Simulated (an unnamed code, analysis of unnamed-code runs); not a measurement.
## Sc2Si2O7 (hole on O): energy with the carrier kept on the first site against fraction of the hop, fitted and tested on a withheld row

System: Sc2Si2O7 (hole on O), 16 Sc, 16 Si and 56 O in the cell. Cell as run: a = 10.680, b = 10.680, c = 9.392 Å, angles 97.6, 97.6, 105.3°, 88 atoms. From the study “Moving an added hole between O sites in Sc2Si2O7 (C2/m)”.

Method: energies of the points on the straight line between the two relaxed structures, PBEsol+U (O p 8.0 eV); PAW set soft_1 (analysis of the unnamed code runs 0.2.0). Settings shared by all rows: cutoff 420 eV, 1×1×1 k-mesh, smearing width 0.01 eV. The cell carries charge +1 in a uniform background. A straight line need not be the lowest path, so the true barrier at this U can be lower, or higher if the ends can still break their symmetry.

Atoms on the straight line between the two relaxed structures; the second site's minimum lies at 0.000 eV.

Computed values, one withheld:

| fraction of the hop | energy with the carrier kept on the first site (eV) |
| --- | --- |
| 0 | 0.0000 |
| 0.125 | 0.0374 |
| 0.25 | 0.1495 |
| 0.375 | 0.3358 |
| 0.5 | ? |
| 0.625 | 0.9270 |

What energy with the carrier kept on the first site should the row at fraction of the hop = 0.5 hold? Fit a suitable law to the other rows.

**Law.** A carrier kept on its first site sees a nearly harmonic surface as the atoms move towards the structure of the second site, so its energy rises as λ x² from the minimum, with a cubic term for anharmonicity. In symbols, E = c2 x² + c3 x³, with energy with the carrier kept on the first site in eV.

**Fit.** Least squares on 4 rows gives c2 = 2.40804 and c3 = -0.055803.

| fraction of the hop | computed | fit | computed − fit |
| --- | --- | --- | --- |
| 0.125 | 0.0374 | 0.03752 | -0.00012 |
| 0.25 | 0.1495 | 0.14963 | -0.00013 |
| 0.375 | 0.3358 | 0.33569 | 0.00011 |
| 0.625 | 0.9270 | 0.92702 | -0.00002 |

Carried on to x = 1 the fit gives c2 + c3 = 2.35 eV, an estimate of the reorganisation energy beyond the rows computed; at x = 1/2 it gives 0.595 eV.

**Prediction.** At fraction of the hop = 0.5 the law predicts 0.59503 eV. The computed value is 0.5953 eV, 0.00027 above the prediction (under 0.1 % of it). The row lies between fitted rows, so this is an interpolation. The miss is 2.5 times the rms residual of the fit, 0.00010.

Measured cost of this study's runs, whether or not they are used above (unnamed code, Sc2Si2O7, 88 atoms, k-mesh 1×1×1, cutoff 420 eV), all on 8 threads of Arm Neoverse V2, shared host:

| run | level | charge | runs | wall time |
| --- | --- | --- | --- | --- |
| relaxation of atoms | PBEsol+U | 0 | 1 | 32 s |
| relaxation of atoms | PBEsol+U, spin-polarised | +1 | 2 | 2.5 min each |
| SCF, from a saved state | PBEsol+U, spin-polarised | +1 | 10 | 20 to 26 s each |
| SCF | PBEsol+U, spin-polarised | +1 | 1 | 26 s |

Each time is that of one step. Some steps read the files of earlier runs, which need not all be listed here.

[Hosts, paths, dates, database ids (printed as entryN), source tags and the programs' standing remarks are cut or masked in the printed files.]
